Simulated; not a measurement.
**V_Si in ThSiO4 (I4_1/amd), charge −2**

Aim: the structure, spin and electronic states of V_Si in ThSiO4 (I4_1/amd) with charge −2. The model is a cell of 48 host atoms with 1 Si taken out.

Program: an electronic-structure code. Level of theory: plane-wave PAW DFT, PBEsol; relaxation and single points of a defect supercell at fixed charge in a uniform background. Results are calculated unless marked as measured.

## 1. Set-up

The cell holds 47 atoms: 8 Th, 7 Si and 32 O. Its edges and angles: a = 9.515 Å, b = 9.515 Å, c = 10.083 Å, α = 58.0°, β = 58.0°, γ = 64.0°. It derives from ThSiO4 (space group I4_1/amd). Nearest the centre at fractional (0.500, 0.500, 0.500): O30 at 1.64 Å, O17 at 1.64 Å, O46 at 1.64 Å, O33 at 1.64 Å, Th4 at 3.15 Å, Th2 at 3.15 Å, O37 at 3.49 Å, O40 at 3.49 Å. The cell carries charge −2.

The host's dielectric constants go in as inputs: (3.70, 3.70, 3.93) for the electrons alone, (13.47, 13.47, 11.97) with the ions, from a response run on this crystal (DFPT, PBEsol) at that run's own cell.

The cell's shortest repeat is 9.5 Å.

The run is spin-polarised, with the moment locked to 2 μB.

## 2. Geometry, PBEsol

Random displacements of about 0.05 Å break the site symmetry at the start, so that the relaxation can reach a distorted minimum if there is one. Forces are taken at the zone centre alone. The cell holds 2 electrons more than the neutral one, with a uniform background that keeps it neutral on the whole. The moment is locked at 2 μB to get this spin state; other moments, where tried, are runs of their own.

qm2_M2.relax/input.yaml reads:

```yaml
crystal:
  lattice:
    - [0.0, 7.12975487, 6.30160584]
    - [7.12975487, 0.0, 6.30160584]
    - [7.12975487, 7.12975487, 0.0]
  atoms:
    - { symbol: Th, position: [0.0, 0.0, 0.5] }
    - { symbol: Th, position: [0.25, 0.25, 0.75] }
    - { symbol: Th, position: [0.5, 0.5, 0.0] }
    - { symbol: Th, position: [0.75, 0.75, 0.25] }
    - { symbol: Th, position: [0.125, 0.625, 0.375] }
    - { symbol: Th, position: [0.375, 0.875, 0.625] }
    - { symbol: Th, position: [0.625, 0.125, 0.875] }
    - { symbol: Th, position: [0.875, 0.375, 0.125] }
    - { symbol: Si, position: [0.0, 0.0, 0.0] }
    - { symbol: Si, position: [0.25, 0.25, 0.25] }
    - { symbol: Si, position: [0.75, 0.75, 0.75] }
    - { symbol: Si, position: [0.125, 0.625, 0.875] }
    - { symbol: Si, position: [0.375, 0.875, 0.125] }
    - { symbol: Si, position: [0.625, 0.125, 0.375] }
    - { symbol: Si, position: [0.875, 0.375, 0.625] }
    - { symbol: O, position: [0.24484005, 0.42207044, 0.25515995] }
    - { symbol: O, position: [0.49484005, 0.67207044, 0.50515995] }
    - { symbol: O, position: [0.74484005, 0.92207044, 0.75515995] }
    - { symbol: O, position: [0.99484005, 0.17207044, 0.00515995] }
    - { symbol: O, position: [0.11984005, 0.79707044, 0.70292956] }
    - { symbol: O, position: [0.36984005, 0.04707044, 0.95292956] }
    - { symbol: O, position: [0.61984005, 0.29707044, 0.20292956] }
    - { symbol: O, position: [0.86984005, 0.54707044, 0.45292956] }
    - { symbol: O, position: [0.04707044, 0.36984005, 0.63015995] }
    - { symbol: O, position: [0.29707044, 0.61984005, 0.88015995] }
    - { symbol: O, position: [0.54707044, 0.86984005, 0.13015995] }
    - { symbol: O, position: [0.79707044, 0.11984005, 0.38015995] }
    - { symbol: O, position: [0.17207044, 0.99484005, 0.82792956] }
    - { symbol: O, position: [0.42207044, 0.24484005, 0.07792956] }
    - { symbol: O, position: [0.67207044, 0.49484005, 0.32792956] }
    - { symbol: O, position: [0.92207044, 0.74484005, 0.57792956] }
    - { symbol: O, position: [0.07792956, 0.25515995, 0.24484005] }
    - { symbol: O, position: [0.32792956, 0.50515995, 0.49484005] }
    - { symbol: O, position: [0.57792956, 0.75515995, 0.74484005] }
    - { symbol: O, position: [0.82792956, 0.00515995, 0.99484005] }
    - { symbol: O, position: [0.20292956, 0.88015995, 0.29707044] }
    - { symbol: O, position: [0.45292956, 0.13015995, 0.54707044] }
    - { symbol: O, position: [0.70292956, 0.38015995, 0.79707044] }
    - { symbol: O, position: [0.95292956, 0.63015995, 0.04707044] }
    - { symbol: O, position: [0.13015995, 0.45292956, 0.86984005] }
    - { symbol: O, position: [0.38015995, 0.70292956, 0.11984005] }
    - { symbol: O, position: [0.63015995, 0.95292956, 0.36984005] }
    - { symbol: O, position: [0.88015995, 0.20292956, 0.61984005] }
    - { symbol: O, position: [0.00515995, 0.82792956, 0.17207044] }
    - { symbol: O, position: [0.25515995, 0.07792956, 0.42207044] }
    - { symbol: O, position: [0.50515995, 0.32792956, 0.67207044] }
    - { symbol: O, position: [0.75515995, 0.57792956, 0.92207044] }
  host:
    repeats: [1, 1, 1]
    atoms:
      - { symbol: Th, position: [0.0, 0.0, 0.5] }
      - { symbol: Th, position: [0.25, 0.25, 0.75] }
      # ... 46 more atoms of the perfect host
total_charge: -2
basis:
  ecutwfc: 420
  xc_grid: 2
hamiltonian:
  xc: pbesol
kpoints:
  mp_grid: { grid: [1, 1, 1] }
magnetization:
  spin_polarized: true
  initial_magnetization: 2
  spin_locking: { lock_magnetization: hard }
scf:
  occupations: { method: fixed }
  max_iter: 80
output:
  forces: true
  charged_corrections:
    epsilon: [3.7, 3.7, 3.93]
    static_epsilon: [13.47, 13.47, 11.97]
    defect_position: [0.5, 0.5, 0.5]
relax:
  f_tol: 0.02
  max_steps: 80
  random_displacement: { amplitude: 0.05, seed: 455 }
checkpoint:
  write: "../qm2_M2.relax.run"
  compress: false
  write_wavefunctions: true
  write_every: 100000
```

Run with:

```bash
$ dft run input.yaml --threads 4 --pin off --max-ram 7536MiB --backend cpu --events-out ev --progress --plain --runs-dir out
```

Numbers of over 12 decimals in the logs are rounded to 6 here.

What it wrote:

```text
[... repeated set-up lines and file paths are left out, and long positions are rounded to six places ...]
Engine: dft, aarch64-unknown-linux-gnu
Pseudopotentials: kind: paw
Pseudopotential: Th, paw, valence charge 12, recommended cutoff 420 eV (normal), Th.paw
Pseudopotential: Si, paw, valence charge 4, recommended cutoff 420 eV (normal), Si.paw
Pseudopotential: O, paw, valence charge 6, recommended cutoff 420 eV (normal), O.paw
Functional definition: PBEsol
  exchange = pbesol_x
  correlation = pbesol_c
Crystal: 47 atoms, lattice volume = 640.664 Å³
Basis set: ecut = 420 eV, 12505 PW (Γ), exchange–correlation on 128×128×144 points (8 copies of the dense FFT grid, shifted against one another)
Bands: 207, of which v1, the nominal top of the filled ones, is band 159 counted from 1 (158 counted from 0)
Symmetry: 1 space group operations
k-points: 1
Non-local potential: Th, projectors of the file, l = 0: 3, l = 1: 2, l = 2: 2, l = 3: 3
Non-local potential: Si, projectors of the file, l = 0: 2, l = 1: 2, l = 2: 2
Non-local potential: O, projectors of the file, l = 0: 2, l = 1: 2, l = 2: 1
PAW form: soft (Blöchl's): semilocal exchange-correlation on the pseudo side does not see the compensation charge
PAW frozen core: Th, regenerated for the run's functional, and the local potential with it (the file was generated under x = pbe(κ = 0.804, μ = 0.219515), c = pbe(β = 0.066725))
PAW frozen core: Si, regenerated for the run's functional, and the local potential with it (the file was generated under x = pbe(κ = 0.804, μ = 0.219515), c = pbe(β = 0.066725))
PAW frozen core: O, regenerated for the run's functional, and the local potential with it (the file was generated under x = pbe(κ = 0.804, μ = 0.219515), c = pbe(β = 0.066725))
PAW one-centre angular grid: Th, 590 points (default); XC on 64 Gauss nodes
PAW one-centre angular grid: Si, 110 points (default); XC on 64 Gauss nodes
PAW one-centre angular grid: O, 110 points (default); XC on 64 Gauss nodes
Initial density: superposition of atomic densities (chi_scale 0.1, normalization cell, long waves kept (reshape's long-wave potential 0.09 eV rms))
Starting moments: Σ|m| = 2 μB on 47 of 47 sites
Initial wavefunctions: pseudopotential atomic-orbital guess
Functional: x = pbesol(κ = 0.804, μ = 0.123457), c = pbesol(β = 0.046)
SCF iter   1: F=—  HF=-126806.485563 eV  |F-HF|=—  |Δ(HF+E_count)|=         —  Δρ=4.07e-2 (↑3.09e-2 ↓4.07e-2)  dr2=5.04e1  dr2_m=7.77e-1  M=2.000 μB ∫|m|=2.099 μB  β_m=0.30  ethr=3.10e-3  ⟨swp⟩=4.0  Hψ=1356  notcnv=0  defer=69
preconditioner: auto → Resta (q_TF=auto, 2.428 Å⁻¹)  ε∞=5.7  [insulator: Δε(μ)=0.081 eV  Ē_g=11.716 eV  n_scr=160 (ndim 8)  ℏωp=25.5 eV  f_vac=0.000  ε∞_Penn≈5.7]
spin=Collinear: Resta preconditioning applied to the charge; magnetization (m = ρ↑ − ρ↓) channel mixes plain (no charge-response kernel on spin).
SCF iter   2: F=—  HF=-126799.871766 eV  |F-HF|=—  |Δ(HF+E_count)|=    6.61e0  Δρ=2.81e-2 (↑2.32e-2 ↓2.81e-2)  dr2=2.13e1  dr2_m=6.74e-1  M=2.000 μB ∫|m|=2.117 μB  β_m=0.44  ethr=3.10e-3  ⟨swp⟩=3.0  Hψ=675  notcnv=0  defer=84
SCF iter   3: F=—  HF=-126797.763545 eV  |F-HF|=—  |Δ(HF+E_count)|=    2.11e0  Δρ=3.98e-2 (↑1.57e-2 ↓3.98e-2)  dr2=2.51e1  dr2_m=1.43e0  M=2.000 μB ∫|m|=2.205 μB  β_m=0.42  ethr=3.10e-3  ⟨swp⟩=3.5  Hψ=698  notcnv=0  defer=85
SCF iter   4: F=—  HF=-126795.941677 eV  |F-HF|=—  |Δ(HF+E_count)|=    1.82e0  Δρ=2.35e-2 (↑9.14e-3 ↓2.35e-2)  dr2=7.78e0  dr2_m=4.73e-1  M=2.000 μB ∫|m|=2.186 μB  β_m=0.37  ethr=3.10e-3  ⟨swp⟩=4.0  Hψ=682  notcnv=0  defer=89
SCF iter   5: F=—  HF=-126795.257558 eV  |F-HF|=—  |Δ(HF+E_count)|=   6.84e-1  Δρ=1.30e-2 (↑5.06e-3 ↓1.30e-2)  dr2=1.81e0  dr2_m=1.75e-1  M=2.000 μB ∫|m|=2.200 μB  β_m=0.33  ethr=2.45e-3  ⟨swp⟩=3.5  Hψ=635  notcnv=0  defer=90
SCF iter   6: F=—  HF=-126795.171607 eV  |F-HF|=—  |Δ(HF+E_count)|=   8.60e-2  Δρ=8.59e-3 (↑2.92e-3 ↓8.59e-3)  dr2=5.45e-1  dr2_m=9.92e-2  M=2.000 μB ∫|m|=2.216 μB  β_m=0.54  ethr=5.68e-4  ⟨swp⟩=2.0  Hψ=463  notcnv=0  defer=92
SCF iter   7: F=—  HF=-126795.193401 eV  |F-HF|=—  |Δ(HF+E_count)|=   2.18e-2  Δρ=2.01e-3 (↑1.35e-3 ↓2.01e-3)  dr2=5.67e-2  dr2_m=6.38e-3  M=2.000 μB ∫|m|=2.239 μB  β_m=0.57  ethr=1.71e-4  ⟨swp⟩=2.5  Hψ=468  notcnv=0  defer=92
SCF iter   8: F=—  HF=-126795.209115 eV  |F-HF|=—  |Δ(HF+E_count)|=   1.57e-2  Δρ=1.32e-3 (↑7.68e-4 ↓1.32e-3)  dr2=1.63e-2  dr2_m=1.77e-3  M=2.000 μB ∫|m|=2.251 μB  β_m=0.69  ethr=1.78e-5  ⟨swp⟩=4.0  Hψ=633  notcnv=0  defer=92
SCF iter   9: F=—  HF=-126795.216037 eV  |F-HF|=—  |Δ(HF+E_count)|=   6.92e-3  Δρ=2.52e-3 (↑4.56e-4 ↓2.52e-3)  dr2=5.65e-2  dr2_m=8.08e-3  M=2.000 μB ∫|m|=2.256 μB  β_m=0.55  ethr=5.14e-6  ⟨swp⟩=2.5  Hψ=584  notcnv=0  defer=92  recentre
SCF iter  10: F=—  HF=-126795.213822 eV  |F-HF|=—  |Δ(HF+E_count)|=   2.22e-3  Δρ=6.89e-4 (↑1.63e-4 ↓6.89e-4)  dr2=3.60e-3  dr2_m=7.10e-4  M=2.000 μB ∫|m|=2.254 μB  β_m=0.56  ethr=5.14e-6  ⟨swp⟩=2.0  Hψ=610  notcnv=0  defer=92
SCF iter  11: F=—  HF=-126795.214972 eV  |F-HF|=—  |Δ(HF+E_count)|=   1.15e-3  Δρ=3.15e-4 (↑8.78e-5 ↓3.15e-4)  dr2=8.14e-4  dr2_m=1.71e-4  M=2.000 μB ∫|m|=2.253 μB  β_m=0.78  ethr=1.13e-6  ⟨swp⟩=2.0  Hψ=505  notcnv=0  defer=92
SCF iter  12: F=—  HF=-126795.215056 eV  |F-HF|=—  |Δ(HF+E_count)|=   8.43e-5  Δρ=1.49e-4 (↑7.39e-5 ↓1.49e-4)  dr2=3.26e-4  dr2_m=1.99e-5  M=2.000 μB ∫|m|=2.253 μB  β_m=0.70  ethr=2.56e-7  ⟨swp⟩=2.0  Hψ=465  notcnv=0  defer=92
SCF iter  13: F=—  HF=-126795.215039 eV  |F-HF|=—  |Δ(HF+E_count)|=   1.65e-5  Δρ=1.12e-4 (↑2.30e-5 ↓1.12e-4)  dr2=1.14e-4  dr2_m=1.70e-5  M=2.000 μB ∫|m|=2.253 μB  β_m=0.69  ethr=1.02e-7  ⟨swp⟩=2.5  Hψ=579  notcnv=0  defer=92
SCF iter  14: F=—  HF=-126795.215034 eV  |F-HF|=—  |Δ(HF+E_count)|=   5.71e-6  Δρ=2.70e-5 (↑1.26e-5 ↓2.70e-5)  dr2=8.72e-6  dr2_m=8.14e-7  M=2.000 μB ∫|m|=2.253 μB  β_m=0.70  ethr=3.14e-9  ⟨swp⟩=3.0  Hψ=1201  notcnv=0
SCF iter  15: F=—  HF=-126795.215035 eV  |F-HF|=—  |Δ(HF+E_count)|=   1.17e-6  Δρ=3.40e-5 (↑5.78e-6 ↓3.40e-5)  dr2=9.95e-6  dr2_m=1.52e-6  M=2.000 μB ∫|m|=2.253 μB  β_m=0.60  ethr=2.74e-9  ⟨swp⟩=4.0  Hψ=1004  notcnv=0
SCF iter  16: F=-126795.215032 eV  HF=-126795.215035 eV  |F-HF|=2.37e-6  |Δ(HF+E_count)|=   1.40e-7  Δρ=1.61e-5 (↑5.69e-6 ↓1.61e-5)  dr2=2.96e-6  dr2_m=3.13e-7  M=2.000 μB ∫|m|=2.253 μB  ethr=2.74e-9  ⟨swp⟩=4.0  Hψ=949  notcnv=0
SCF 1 converged in 16 iterations: F = -126795.215032 eV  dr2 = 2.96e-6
  greatest PAW one-centre occupation: 0.980 electrons in one spin orbital (limit 2), on the Th atom at site 4 (counted from 0), in its partial waves of l = 0
relax step   1: F+E_penalty+E_count = -126795.21503235 eV  Δ(F+E_penalty+E_count) = +0.000e0 eV  max|allowed force component| = 4.373e0 eV/Å  Δτ_max = 0.0000 Å  (16 SCF iters, dr2 threshold 1.00e-5 eV, accepted)
[... the SCF cycles and remarks between the steps are left out from here to the last step ...]
relax step   2: F+E_penalty+E_count = -126797.67987378 eV  Δ(F+E_penalty+E_count) = -2.465e0 eV  max|allowed force component| = 1.985e0 eV/Å  Δτ_max = 0.1937 Å  (10 SCF iters, dr2 threshold 1.00e-4 eV, accepted)
relax step   3: F+E_penalty+E_count = -126798.21729068 eV  Δ(F+E_penalty+E_count) = -5.374e-1 eV  max|allowed force component| = 5.383e-1 eV/Å  Δτ_max = 0.1388 Å  (9 SCF iters, dr2 threshold 1.00e-4 eV, accepted)
relax step   4: F+E_penalty+E_count = -126798.27806913 eV  Δ(F+E_penalty+E_count) = -6.078e-2 eV  max|allowed force component| = 8.807e-2 eV/Å  Δτ_max = 0.0582 Å  (9 SCF iters, dr2 threshold 2.13e-5 eV, accepted)
relax step   5: F+E_penalty+E_count = -126798.28013566 eV  Δ(F+E_penalty+E_count) = -2.067e-3 eV  max|allowed force component| = 1.817e-2 eV/Å  Δτ_max = 0.0125 Å  (9 SCF iters, dr2 threshold 4.85e-7 eV, accepted)
iter 1 solved again at ethr=2.03e-11 eV; its pass at ethr=3.10e-3 eV (dr2=6.46e-8 eV) is discarded
SCF iter   1: F=—  HF=-126798.280136 eV  |F-HF|=—  |Δ(HF+E_count)|=         —  Δρ=2.26e-6 (↑9.25e-7 ↓2.26e-6)  dr2=6.47e-8  dr2_m=4.63e-9  M=2.000 μB ∫|m|=2.206 μB  β_m=0.30  ethr=2.03e-11  ⟨swp⟩=1.0  Hψ=958  notcnv=0  defer=82
SCF iter   2: F=-126798.280136 eV  HF=-126798.280136 eV  |F-HF|=4.71e-9  |Δ(HF+E_count)|=  8.59e-10  Δρ=1.25e-6 (↑6.17e-7 ↓1.25e-6)  dr2=2.18e-8  dr2_m=1.40e-9  M=2.000 μB ∫|m|=2.206 μB  ethr=2.03e-11  ⟨swp⟩=3.5  Hψ=931  notcnv=0
SCF 6 converged in 2 iterations: F = -126798.280136 eV  dr2 = 2.18e-8
relax step   6: F+E_penalty+E_count = -126798.28013569 eV  Δ(F+E_penalty+E_count) = -3.184e-8 eV  max|allowed force component| = 1.816e-2 eV/Å  Δτ_max = 0.0000 Å  (2 SCF iters, accepted)
NSCF: frozen V_eff on 1 k-points
the band table was solved once a step of the walk had ended and its energy, with any forces and stress, was formed, with the checks that follow a solve (2099 applications of the Hamiltonian). They found nothing against the state; [...]
SCF converged after 2 iterations
Magnetization: 2.0000 μB (160.0000 up, 158.0000 down)
Absolute magnetization: 2.2143 μB (∫|ρ↑−ρ↓|, with the PAW one-centre terms)
Spin contamination: 0.0064 ħ² per cell (⟨S²⟩ above its minimum at these occupations)
Per-site moments (μB) at R_I (Å): [(9.627631917579571e-5, 0.966468), (-0.00250159, 0.939317), (9.663758841714153e-5, 0.966554), [... 44 left out ...]
Free energy (F): -126798.280136 eV
Harris-Foulkes:  -126798.280136 eV  (|F-HF|=4.71e-9)
Internal energy: -126798.280136 eV  (E = F + TS)
E sigma→0 (E₀):  -126798.280136 eV
Fermi energy:    7.483049 (↑ 7.353317, ↓ 7.483049) eV
--- Per-component energies (eV) ---
  E_band       = -483.477224
  E_kinetic    = 7821.032772
  E_local      = -15829.779962  (includes V_loc(G=0)·N_el)
  E_nonlocal   = 2997.565906
  E_hartree    = 5442.481810
  E_xc         = -5852.923363
  E_vxc        = -4805.940638  (∫ρ·V_xc dr)
  E_paw        = -103367.587153  (= ΣΔE_a)
  E_vpaw       = -1551.397812  (= ΣTr[D̂ρ^β])
  E_aug_tail   = 0.078967  (compensation charges beyond the density's cutoff)
  E_ewald      = -18011.597878
  E_core_change = 2.448767  (= ΣΔE_core)
  E_smearing   = -0.000000  (= −TS)
  E_closure    = 0.000000  (closes the sum)
  E_deformation_potential = -34.331675  (in the stress; not in F)
  Σ components = -126798.280136   (vs F -126798.280136, Δ=0.00e0)
--- Forces (eV/Å), atoms counted from 1 ---
  atom   1  Th     0.00146341    -0.00264168    -0.00009617
  atom   2  Th    -0.00047438    -0.00287348    -0.01090019
  [... 1 atom left out ...]
  atom   4  Th    -0.00131318     0.00194897     0.00983956
  [... 12 atoms left out ...]
  atom  17  O     -0.01013540     0.00320519    -0.00498671
  [... 5 atoms left out ...]
  atom  23  O      0.00001142    -0.00112803     0.00116898
  [... 2 atoms left out ...]
  atom  26  O     -0.00093904    -0.00129561    -0.00094728
  [... 3 atoms left out ...]
  atom  30  O      0.01095264     0.00174591    -0.00143484
  [... 2 atoms left out ...]
  atom  33  O     -0.00132855     0.01816482    -0.00257834
  [... 3 atoms left out ...]
  atom  37  O      0.00008966    -0.00151179    -0.00055343
  [... 2 atoms left out ...]
  atom  40  O      0.00058512     0.00123921     0.00210596
  [... 5 atoms left out ...]
  atom  46  O      0.00112503    -0.01268848     0.00579453
  [... 1 atom left out ...]
  max |Σ_I F_I| component: 9.05e-5 eV/Å
--- Charged-cell corrections in eV (Makov–Payne, q = -2.000 e, ε = [13.470, 13.470, 11.970]) ---
  F (periodic)     = -126798.280136  (uncorrected; the corrections below are reported, never added to it)
  E_corr1          = +0.745047  (monopole, q²α_M/2ε̄L, of the cell on which ε is isotropic)
  F Makov-Payne    = -126797.535089  (F + E_corr1; no measured alignment; for a localised charge, not one spread in a band: unchecked)
  no potential alignment in this run, which stands beside a crystal: run the host's input off dft write-host-input, and read the two finished runs by dft place-levels (neither reads a slab, a wire or a sheet, whose cell leaves a vacuum)
--- Band table (eV) ---
  k-point 0 ↑: bands = ["-29.3495", "-29.3473", "-28.9535", "-28.9483", [... 199 left out ...] "13.5883", "13.5888", "13.6262", "13.6622"]
  k-point 0 ↓: bands = ["-29.3492", "-29.3472", "-28.9224", "-28.9153", [... 199 left out ...] "13.6108", "13.6112", "13.6356", "13.6826"]
--- Relaxed structure (6 steps of the walk, 6 accepted, 0 SCFs on fresh bases) ---
  F+E_penalty+E_count = -126798.28013569 eV   max|allowed force component| = 1.816e-2 eV/Å
  atoms:
    - { symbol: Th, position: [0.000776, -0.000332, 0.500257] }
    - { symbol: Th, position: [0.258555, 0.257534, 0.742453] }
    [... 1 atom left out ...]
    - { symbol: Th, position: [0.742874, 0.741963, 0.258056] }
    [... 12 atoms left out ...]
    - { symbol: O, position: [0.501990, 0.697836, 0.498635] }
    [... 5 atoms left out ...]
    - { symbol: O, position: [0.870085, 0.544420, 0.455542] }
    [... 2 atoms left out ...]
    - { symbol: O, position: [0.545424, 0.869169, 0.130805] }
    [... 3 atoms left out ...]
    - { symbol: O, position: [0.698483, 0.501250, 0.302279] }
    [... 2 atoms left out ...]
    - { symbol: O, position: [0.302806, 0.498464, 0.501609] }
    [... 3 atoms left out ...]
    - { symbol: O, position: [0.456086, 0.130296, 0.544995] }
    [... 2 atoms left out ...]
    - { symbol: O, position: [0.131248, 0.455054, 0.869631] }
    [... 5 atoms left out ...]
    - { symbol: O, position: [0.499237, 0.301754, 0.698235] }
    [... 1 atom left out ...]
```

Run time: 38 s. Hardware: 4 threads of Arm Neoverse V2, shared host; peak memory 1.1 GiB.

Relaxation path:

```
step  energy less that of the first step (eV)  largest force component (eV/Å)
   1                                   0.0000                          4.3730
   2                                  -2.4648                          1.9855
   3                                  -3.0023                          0.5383
   4                                  -3.0630                          0.0881
   5                                  -3.0651                          0.0182
   6                                  -3.0651                          0.0182
```

The atoms that moved most (Å, from the sites as typed, ahead of the random displacement, the mean shift of all atoms taken out):

| atom | dx | dy | dz | length |
| --- | --- | --- | --- | --- |
| O46 | 0.000 | 0.137 | -0.205 | 0.247 |
| O17 | 0.137 | -0.003 | 0.205 | 0.246 |
| O30 | -0.137 | -0.002 | 0.204 | 0.246 |
| O33 | 0.001 | -0.138 | -0.203 | 0.246 |
| Th2 | 0.000 | 0.000 | 0.099 | 0.099 |
| Th4 | 0.000 | 0.000 | -0.098 | 0.098 |
| Th8 | 0.068 | 0.000 | 0.044 | 0.080 |
| Th7 | 0.000 | -0.067 | -0.044 | 0.080 |

The largest force component ends at 0.0182 eV/Å, within the tolerance of 0.02 eV/Å. The energy fell by 3.07 eV, counted from the randomly displaced start.

Neighbours of the ideal centre at the end:

```csv
atom,distance (Å)
O33,1.874
O30,1.883
O17,1.884
O46,1.885
Th2,3.049
Th4,3.055
O37,3.486
O26,3.486
O40,3.486
O23,3.495
```

(Part 1 of 2 ends here.)

[Logs are printed without paths, hosts, clocks, repeated set-up lines and the standing remarks that a program may print on its own settings, such as how far it seeks lower states.]

[Hosts, paths, dates, database ids (printed as entryN), source tags and the programs' standing remarks are cut or masked in the printed files.]

[A defect's name tells the site on which it was built; relaxed atoms can leave that site.]

[For some hosts the program warned that the k-mesh of the response run may be too coarse for force constants and the static dielectric constant; such warnings are not shown here.]
